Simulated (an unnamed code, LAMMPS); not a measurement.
**Forces and charges in Na+ FSI- in dimethoxyethane and ethylene carbonate and a fluorinated ether (TTE) at 490 K (144 atoms)**

Wanted: forces, charges and levels of Na+ FSI- in dimethoxyethane and ethylene carbonate and a fluorinated ether (TTE) at 490 K (144 atoms).

Main program and level: unnamed code; Kohn-Sham DFT, LDA, PAW (set soft_2), plane waves.

### 1. Starting point

The cell holds 144 atoms: 36 F, 34 C, 22 O, 44 H, 2 N, 4 S and 2 Na. Cell: a = 12.906 Å, b = 12.906 Å, c = 12.906 Å, α = 90.0°, β = 90.0°, γ = 90.0°. 2 dimethoxyethane, 2 ethylene carbonate, 4 a fluorinated ether (TTE), 2 Na+, 2 FSI- placed at random, at 1.31 g/cm³; overlaps pushed apart, then 10 ps at 550 K with Joung-Cheatham ions (J. Phys. Chem. B 112, 9020 (2008)); MMFF94 bonds, angles, torsions, charges and radii (Halgren, J. Comput. Chem. 17, 490 (1996)) in harmonic and 12-6 forms; charges of ions scaled by 0.8. Snapshot after 30 ps at 490 K and fixed volume.

What the set-up can't give: The network of contacts between molecules at the start is that of the classical potential that made the cell, and needn't be the one that DFT or experiment would give. The functional has no dispersion term, which matters for the binding between molecules or layers, where LDA binds through overlap of densities alone. The density was typed from a rule of thumb and may lie off the real one at this temperature. Only the Γ point is sampled, in a cell whose shortest periodic width is 13 Å.

### 2. Making the structure

A classical potential supplies the starting structure, since it reaches far longer times than DFT.

This step: classical MD, Joung-Cheatham ions (J. Phys. Chem. B 112, 9020 (2008)); MMFF94 bonds, angles, torsions, charges and radii (Halgren, J. Comput. Chem. 17, 490 (1996)) in harmonic and 12-6 forms; charges of ions scaled by 0.8 (LAMMPS 22 Jul 2025 - Update 4).

in.lmp

```
# Na+ FSI- in dimethoxyethane and ethylene carbonate and a fluorinated ether (TTE)
units real
atom_style full
boundary p p p
bond_style harmonic
angle_style harmonic
dihedral_style opls
improper_style harmonic
special_bonds lj 0 0 0.5 coul 0 0 0.75
read_data data.lmp
neigh_modify delay 0 every 1 check yes one 4000
comm_modify cutoff 12.0
timestep 0.5
thermo_style custom step time temp pe press density
thermo_modify norm yes
# push overlapping molecules apart
pair_style soft 2.6
pair_coeff * * 0.0
variable a equal ramp(1,60)
fix ad all adapt 1 pair soft a * * v_a
velocity all create 550 650780 mom yes dist gaussian
fix lim all nve/limit 0.03
fix lan all langevin 550 550 50 650781 zero yes
thermo 1000
run 3000 post no
unfix ad
pair_style lj/cut/coul/long 9.0
pair_modify mix arithmetic tail yes
pair_coeff 1 1 0.0801 2.5590   # F
pair_coeff 2 2 0.0678 3.3680   # C
pair_coeff 3 3 0.0763 3.0430   # O
pair_coeff 4 4 0.0216 2.5400   # H
pair_coeff 5 5 0.0763 2.9870   # O
pair_coeff 6 6 0.0678 3.4070   # C
# [... 22 lines left out ...]
compute msd all msd com yes
thermo 7500
fix md all nvt temp 490 490 100
run 30000 post no
print "== T490: mean square displacement over the hold $(c_msd[4]:%.2f) A^2"
unfix md
uncompute msd
write_dump all custom T490.dump id type xs ys zs modify sort id
```

The run is started by

```
> lmp -in in.lmp -log none -nocite
```

Numbers of over 12 decimals in the logs are rounded to 6 here.

What it wrote:

```text
LAMMPS (22 Jul 2025 - Update 4)
Reading data file ...
  orthogonal box = (0 0 0) to (12.90643 12.90643 12.90643)
  144 atoms
  orthogonal box = (0 0 0) to (12.90643 12.90643 12.90643)
  134 bonds
  236 angles
  224 dihedrals
  2 impropers
   Step          Time           Temp          PotEng         Press         Density
         0   0              550            0.61417413    -1525.7075      1.3060008
      1000   500            488.99803      2.0193786      9559.9878      1.3060008
      2000   1000           539.53671      1.9891031      6958.1283      1.3060008
      3000   1500           519.34691      1.7608252      2365.4348      1.3060008
PPPM initialization ...
  G vector (1/distance) = 0.30023588
  grid = 8 8 8
  estimated relative force accuracy = 2.9623864e-05
   Step          Time           Temp          PotEng         Press         Density
      3000   1500           519.34691      3.5184578      3061.4045      1.3060008
      3100   1550           519.34691      1.0771373      2391.5774      1.3060008
      3200   1600           519.34691      0.84616092     3447.3953      1.3060008
      3300   1650           519.34691      0.7382122      2183.9557      1.3060008
[... 2 lines left out ...]
  Energy initial, next-to-last, final =
      3.51845784613389   0.73900509019043  0.738212199796177
  Force two-norm initial, final = 538.39846 15.236988
  Iterations, force evaluations = 300 590
   Step          Time           Temp          PotEng         Press         Density
         0   0              550            0.7382122      2461.7729      1.3060008
      1000   500            546.72878      2.043399      -308.34499      1.3060008
      2000   1000           522.53088      2.2129933      7206.7659      1.3060008
   Step          Time           Temp          PotEng         Press         Density
      2000   1000           522.53088      2.2129933      7206.7659      1.3060008
[... 5 lines left out ...]
   Step          Time           Temp          PotEng         Press         Density
[... 4 lines left out ...]
   Step          Time           Temp          PotEng         Press         Density
[... 2 lines left out ...]
     30000   29000          447.07481      2.0252863      915.99357      1.3060008
     37500   36500          497.05263      1.8462988      5245.6102      1.3060008
     45000   44000          533.75151      1.9231651      4123.1537      1.3060008
     47000   46000          485.26235      2.0163557     -10214.389      1.3060008
== T490: mean square displacement over the hold 31.63 A^2
```

The input also reads data.lmp (atoms, bonds and types; not printed here).

### 3. Plane-wave single point

One self-consistent run at the given positions yields energy and forces.

input.yaml

```yaml
crystal:
  lattice:
    - [12.90643, 0.0, 0.0]
    - [0.0, 12.90643, 0.0]
    - [0.0, 0.0, 12.90643]
  atoms:
    - { symbol: F, position: [0.59849, 0.15893, 0.23054] }
    - { symbol: C, position: [0.49703, 0.19752, 0.2156] }
    - { symbol: F, position: [0.47344, 0.24595, 0.3067] }
    - { symbol: C, position: [0.41584, 0.11883, 0.19154] }
    - { symbol: F, position: [0.44545, 0.08403, 0.09439] }
    - { symbol: F, position: [0.31855, 0.16332, 0.16711] }
    - { symbol: O, position: [0.40074, 0.03048, 0.26032] }
    - { symbol: C, position: [0.33223, 0.95147, 0.21497] }
    - { symbol: C, position: [0.24683, 0.93085, 0.28989] }
    - { symbol: F, position: [0.18716, 0.01766, 0.29884] }
    - { symbol: F, position: [0.28636, 0.91413, 0.3878] }
    - { symbol: C, position: [0.17718, 0.8412, 0.24416] }
    - { symbol: F, position: [0.09775, 0.84186, 0.30809] }
    - { symbol: F, position: [0.14597, 0.86116, 0.14336] }
    - { symbol: H, position: [0.49817, 0.25109, 0.15013] }
    - { symbol: H, position: [0.29568, 0.97742, 0.14071] }
    - { symbol: H, position: [0.37882, 0.88004, 0.20473] }
    - { symbol: H, position: [0.2039, 0.75838, 0.24965] }
    - { symbol: F, position: [0.62435, 0.62522, 0.4706] }
    - { symbol: C, position: [0.52164, 0.6554, 0.45271] }
    - { symbol: F, position: [0.48371, 0.5968, 0.37081] }
    - { symbol: C, position: [0.51725, 0.77171, 0.43908] }
    - { symbol: F, position: [0.42079, 0.80068, 0.39968] }
    - { symbol: F, position: [0.59361, 0.81006, 0.37612] }
    - { symbol: O, position: [0.53769, 0.82226, 0.53644] }
    - { symbol: C, position: [0.44636, 0.82927, 0.6022] }
    - { symbol: C, position: [0.46096, 0.92073, 0.68409] }
    - { symbol: F, position: [0.4628, 0.00971, 0.62649] }
    - { symbol: F, position: [0.55733, 0.90983, 0.73156] }
    - { symbol: C, position: [0.3745, 0.92282, 0.75484] }
    - { symbol: F, position: [0.35682, 0.01949, 0.77918] }
    - { symbol: F, position: [0.29038, 0.88546, 0.71012] }
    [... 106 atom lines left out ...]
    - { symbol: S, position: [0.76656, 0.28337, 0.9495] }
    - { symbol: O, position: [0.87298, 0.27454, 0.98812] }
    - { symbol: O, position: [0.75982, 0.33124, 0.84831] }
    - { symbol: F, position: [0.72707, 0.36702, 0.02773] }
    - { symbol: Na, position: [0.778, 0.0502, 0.68486] }
    - { symbol: Na, position: [0.0146, 0.65828, 0.25041] }
kpoints:
  mp_grid: { grid: [1, 1, 1] }
hamiltonian:
  xc: lda
scf:
  occupations: { method: gaussian, width: 0.025 }
output:
  forces: true
  stress: true
  populations: true
  dos:
    method: { smearing: { sigma: 0.15 } }
    de: 0.1
    projected: { site_lists: { C: [C], F: [F], H: [H], "N": ["N"], Na: [Na] } }
  eigenvalues: true
  write_density: true
  write_potential: true
  volumetric_format: npy
```

The run is started by

```
> dft run input.yaml --threads 8 --pin off --max-ram 15872MiB --backend cpu --events-out ev --progress --plain --runs-dir out
```

What it wrote:

```text
Engine: dft, x86_64-unknown-linux-gnu
Pseudopotentials: kind: paw
Pseudopotential: F, paw, valence charge 7, recommended cutoff 420 eV (normal), F.paw
Pseudopotential: C, paw, valence charge 4, recommended cutoff 420 eV (normal), C.paw
Pseudopotential: O, paw, valence charge 6, recommended cutoff 420 eV (normal), O.paw
Pseudopotential: H, paw, valence charge 1, recommended cutoff 420 eV (normal), H.paw
Pseudopotential: N, paw, valence charge 5, recommended cutoff 420 eV (normal), N.paw
Pseudopotential: S, paw, valence charge 6, recommended cutoff 420 eV (normal), S.paw
Pseudopotential: Na, paw, valence charge 9, recommended cutoff 420 eV (normal), Na.paw
Functional definition: SPW92
  exchange = slater_x
  correlation = pw_c
Crystal: 144 atoms, lattice volume = 2149.901 Å³
Basis set: ecut = 420 eV, 42115 PW (Γ)
Bands: 452, of which v1, the nominal top of the filled ones, is band 308 counted from 1 (307 counted from 0)
Symmetry: 1 space group operations
Space group: P1 (ITA 1), of the structure as read, at distance tolerance 1.3e-4 Å
k-points: 1
Non-local potential: F, projectors of the file, l = 0: 2, l = 1: 2, l = 2: 1
Non-local potential: C, projectors of the file, l = 0: 2, l = 1: 2, l = 2: 1
Non-local potential: O, projectors of the file, l = 0: 2, l = 1: 2, l = 2: 1
Non-local potential: H, projectors of the file, l = 0: 2, l = 1: 1
Non-local potential: N, projectors of the file, l = 0: 2, l = 1: 2, l = 2: 1
Non-local potential: S, projectors of the file, l = 0: 2, l = 1: 2, l = 2: 2
Non-local potential: Na, projectors of the file, l = 0: 3, l = 1: 2, l = 2: 1
PAW form: soft (Blöchl's): semilocal exchange-correlation on the pseudo side does not see the compensation charge
PAW frozen core: F, regenerated for the run's functional, and the local potential with it (the file was generated under x = pbe(κ = 0.804, μ = 0.219515), c = pbe(β = 0.066725))
PAW frozen core: C, regenerated for the run's functional, and the local potential with it (the file was generated under x = pbe(κ = 0.804, μ = 0.219515), c = pbe(β = 0.066725))
PAW frozen core: O, regenerated for the run's functional, and the local potential with it (the file was generated under x = pbe(κ = 0.804, μ = 0.219515), c = pbe(β = 0.066725))
PAW frozen core: N, regenerated for the run's functional, and the local potential with it (the file was generated under x = pbe(κ = 0.804, μ = 0.219515), c = pbe(β = 0.066725))
PAW frozen core: S, regenerated for the run's functional, and the local potential with it (the file was generated under x = pbe(κ = 0.804, μ = 0.219515), c = pbe(β = 0.066725))
PAW frozen core: Na, regenerated for the run's functional, and the local potential with it (the file was generated under x = pbe(κ = 0.804, μ = 0.219515), c = pbe(β = 0.066725))
PAW one-centre angular grid: F, 110 points (default); XC on 64 Gauss nodes
PAW one-centre angular grid: C, 110 points (default); XC on 64 Gauss nodes
PAW one-centre angular grid: O, 110 points (default); XC on 64 Gauss nodes
PAW one-centre angular grid: H, 110 points (default); XC on 64 Gauss nodes
PAW one-centre angular grid: N, 110 points (default); XC on 64 Gauss nodes
PAW one-centre angular grid: S, 110 points (default); XC on 64 Gauss nodes
PAW one-centre angular grid: Na, 110 points (default); XC on 64 Gauss nodes
Initial density: superposition of atomic densities (neutral atoms: chi_scale 0, normalization atom), corrected by the library's trained network
Initial wavefunctions: pseudopotential atomic-orbital guess
Functional: x = slater, c = lda
SCF iter   1: F=—  HF=-56856.224725 eV  |F-HF|=—  |Δ(HF+E_count)|=         —  Δρ=1.01e-2  dr2=1.80e0  ethr=1.77e-3  ⟨swp⟩=5.0  Hψ=1924  notcnv=0  defer=117
preconditioner: auto → Resta (q_TF=auto, 2.215 Å⁻¹)  ε∞=2.3  [insulator: Δε(μ)=4.314 eV  Ē_g=16.870 eV  σ=0.025 eV  W_gap=1.00  n_scr=388 (ndim 8)  ℏωp=19.5 eV  f_vac=0.408  D(μ)=0.00/eV (n_scr^D=0)  ε∞_Penn≈2.3]
SCF iter   2: F=—  HF=-56855.686746 eV  |F-HF|=—  |Δ(HF+E_count)|=   5.38e-1  Δρ=3.83e-3  dr2=2.97e-1  ethr=2.92e-4  ⟨swp⟩=2.0  Hψ=703  notcnv=0  defer=136
SCF iter   3: F=—  HF=-56855.612585 eV  |F-HF|=—  |Δ(HF+E_count)|=   7.42e-2  Δρ=1.76e-3  dr2=8.34e-2  ethr=4.82e-5  ⟨swp⟩=3.0  Hψ=571  notcnv=0  defer=136
SCF iter   4: F=—  HF=-56855.592876 eV  |F-HF|=—  |Δ(HF+E_count)|=   1.97e-2  Δρ=6.69e-4  dr2=1.32e-2  ethr=1.35e-5  ⟨swp⟩=2.0  Hψ=587  notcnv=0  defer=136
SCF iter   5: F=—  HF=-56855.592310 eV  |F-HF|=—  |Δ(HF+E_count)|=   5.67e-4  Δρ=4.33e-4  dr2=4.39e-3  ethr=2.14e-6  ⟨swp⟩=2.0  Hψ=781  notcnv=0  defer=136
SCF iter   6: F=—  HF=-56855.592140 eV  |F-HF|=—  |Δ(HF+E_count)|=   1.69e-4  Δρ=1.55e-4  dr2=6.18e-4  ethr=7.12e-7  ⟨swp⟩=2.0  Hψ=578  notcnv=0  defer=136
SCF iter   7: F=—  HF=-56855.592381 eV  |F-HF|=—  |Δ(HF+E_count)|=   2.41e-4  Δρ=6.88e-5  dr2=1.06e-4  ethr=1.00e-7  ⟨swp⟩=2.0  Hψ=573  notcnv=0  defer=136
SCF iter   8: F=—  HF=-56855.592440 eV  |F-HF|=—  |Δ(HF+E_count)|=   5.82e-5  Δρ=2.89e-5  dr2=1.89e-5  ethr=1.73e-8  ⟨swp⟩=2.0  Hψ=578  notcnv=0  defer=136
SCF iter   9: F=—  HF=-56855.592942 eV  |F-HF|=—  |Δ(HF+E_count)|=   5.03e-4  Δρ=1.19e-5  dr2=3.59e-6  ethr=3.08e-9  ⟨swp⟩=2.0  Hψ=578  notcnv=0  defer=136
SCF iter  10: F=—  HF=-56855.592949 eV  |F-HF|=—  |Δ(HF+E_count)|=   6.86e-6  Δρ=4.26e-6  dr2=5.27e-7  ethr=5.83e-10  ⟨swp⟩=2.0  Hψ=579  notcnv=0  defer=136
SCF iter  11: F=-56855.592952 eV  HF=-56855.592951 eV  |F-HF|=4.19e-7  |Δ(HF+E_count)|=   1.76e-6  Δρ=1.87e-6  dr2=9.30e-8  ethr=1.62e-11  ⟨swp⟩=25.0  Hψ=4123  notcnv=0
SCF 1 converged in 11 iterations: F = -56855.592952 eV  dr2 = 9.30e-8
  greatest PAW one-centre occupation: 0.999 electrons in one spin orbital (limit 2), on the Na atom at site 143 (counted from 0), in its partial waves of l = 0
WARN: The output density's exchange-correlation potential varies sharply where the density is thin. Do not read a vacuum level from v_tot or v_xc, or from such a field of the output density. On a cell that repeats whose density bears no net charge and no dipole along the vacuum's axis use v_es (v_loc + v_h of the components); [...]
SCF converged after 11 iterations
Free energy (F): -56855.592952 eV
Harris-Foulkes:  -56855.592951 eV  (|F-HF|=4.19e-7)
Internal energy: -56855.592952 eV  (E = F + TS)
E sigma→0 (E₀):  -56855.592952 eV
Fermi energy:    0.955546 eV
--- Per-component energies (eV) ---
  E_band       = -6881.849631
  E_kinetic    = 15807.207157
  E_local      = -79996.865515  (includes V_loc(G=0)·N_el)
  E_nonlocal   = 5278.356316
  E_hartree    = 32195.831540
  E_xc         = -6917.178119
  E_vxc        = -8714.691701  (∫ρ·V_xc dr)
  E_paw        = -16127.432031  (= ΣΔE_a)
  E_vpaw       = -3647.581973  (= ΣTr[D̂ρ^β])
  E_aug_tail   = 0.070288  (compensation charges beyond the density's cutoff)
  E_ewald      = -7104.982886
  E_core_change = 9.400298  (= ΣΔE_core)
  E_smearing   = -0.000000  (= −TS)
  E_closure    = -0.000000  (closes the sum)
  Σ components = -56855.592952   (vs F -56855.592952, Δ=0.00e0)
--- Forces (eV/Å), atoms counted from 1 ---
  atom   1  F     -2.29845674     0.22187073    -0.62044063
  atom   2  C      1.57272871     0.39957320     2.60424647
  atom   3  F      0.07945480    -0.25897607    -0.97782996
  atom   4  C     -2.27866153    -3.93598199    -1.31373886
  atom   5  F     -0.00958082    -0.03752611     1.02247032
  atom   6  F      1.93710895    -0.23607114     1.20779698
  atom   7  O     -0.05210632     2.24066610    -2.38652942
  atom   8  C      0.98943091     1.12221534     0.38027838
  atom   9  C      0.86120847     0.62020527    -0.38979467
  atom  10  F     -0.08320750    -0.71498451    -0.07151074
  atom  11  F     -1.37971042    -0.22925656    -1.43690271
  atom  12  C      0.61585126    -0.22946044     0.47098439
  atom  13  F     -2.04890485    -0.02304932     0.41809997
  atom  14  F      0.50879709     0.23838039     1.54518337
[...]
atom 143  Na     0.02250734     0.00361525     0.08010060
  atom 144  Na    -0.37812285    -0.20108511     0.29226382
  max |Σ_I F_I| component: 3.13e-4 eV/Å
--- Stress (GPa, compression-positive) ---
       -3.046917      -0.147009      -0.646871
       -0.147009      -1.757934      -0.311240
       -0.646871      -0.311240      -2.363498
  P = ⅓ Tr σ = -2.3894 GPa (-23.894 kbar)
--- Band table (eV) ---
  k-point 0: bands = ["-50.5294", "-50.2507", "-28.1594", "-28.0205", [... 436 levels ...], "8.8276", "8.8443", "8.8762", "8.9654", "8.9831", "9.0079", "9.0474", "9.0668", "9.0957", "9.1612", "9.1812", "9.2262"]
--- Löwdin populations: 144 sites ---
  site symbol       q [e]
     0      F      7.2509
     1      C      3.5429
     2      F      7.2296
[...]
143     Na      8.2331
  spilling = 0.012172 (of n_electrons = 616.000000)
```

Wall time 39 s (8 threads of AMD EPYC 7R43, shared host); peak memory 2.9 GiB; 4.4 min of CPU time.

The column dr2 measures how far the density is from self-consistency, as an energy; F and HF (Harris–Foulkes) agree once it is small.

The program notes that the exchange-correlation potential is rough where the density is thin.

Read from the output:

```yaml
free_energy: -56855.5930 eV
free_energy_per_atom: -394.8305 eV/atom
scf_cycles: 11
pressure: -2.389 GPa
r_m_s_force_component: 1.355 eV/Å
longest_force: 7.941 eV/Å
fermi_energy: 0.9555 eV
spacing_of_highest_filled_and_lowest_empty_level: 4.166 eV
spilling_of_the_projection: 0.01217
```

Neighbours are counted within 1.34 Å (H-C), 1.62 Å (F-C), 1.98 Å (F-S), 2.61 Å (F-Na), 1.85 Å (C-C), 1.73 Å (C-O), 1.93 Å (O-S), 3.02 Å (O-Na), 2.02 Å (S-N).

Length of the force by element and coordination:

```
element  coordination  atoms  mean length of the force (eV/Å)  spread   least   most
      C           all     34                             2.70    1.28   0.577   5.57
      C             3      2                             1.55   0.885   0.664   2.43
      C             4     32                             2.77    1.27   0.577   5.57
      F           all     36                             1.71   0.632   0.469   3.15
      F             1     35                             1.69    0.63   0.469   3.15
      F             2      1                             2.40       0    2.40   2.40
      H           all     44                             1.22   0.770   0.219   3.69
      N           all      2                             1.96   0.428    1.54   2.39
     Na           all      2                            0.301   0.218  0.0833  0.518
      O           all     22                             2.38    1.45   0.286   7.37
      O             1      5                             2.64   0.849    1.63   3.97
      O             2     13                             2.44    1.74   0.286   7.37
      O             3      4                             1.85   0.696    1.19   2.89
      S           all      4                             4.54    2.04    2.72   7.94
```

Löwdin charges by element and coordination (they lack the spilled electrons, 0.052 e an atom on average):

```
element  coordination  atoms  mean charge (e)  spread   least    most
      C           all     34            0.237   0.368  -0.279   0.745
      C             3      2            0.691  0.0126   0.679   0.704
      C             4     32            0.208   0.361  -0.279   0.745
      F           all     36           -0.253  0.0558  -0.413  -0.194
      F             1     35           -0.253  0.0566  -0.413  -0.194
      F             2      1           -0.248       0  -0.248  -0.248
      H           all     44            0.214  0.0245   0.160   0.266
      N           all      2           -0.826  0.0095  -0.836  -0.817
     Na           all      2            0.778  0.0114   0.767   0.790
      O           all     22           -0.465   0.194  -0.742  -0.241
      O             1      5           -0.708  0.0197  -0.738  -0.684
      O             2     13           -0.407   0.182  -0.742  -0.241
      O             3      4           -0.346  0.0152  -0.371  -0.332
      S           all      4             2.36  0.0178    2.34    2.38
```

(Part 1 of 2 ends here.)

[Logs are printed without paths, hosts, clocks, repeated set-up lines and the standing remarks that a program may print on its own settings, such as how far it seeks lower states.]

[Hosts, paths, dates, database ids (printed as entryN), source tags and the programs' standing remarks are cut or masked in the printed files.]

[The MMFF94 radii named for the starting cell were scaled by 0.96; in molecules described by MMFF94, hydrogen bound to N, O or S took a small fixed 12-6 site in their place.]
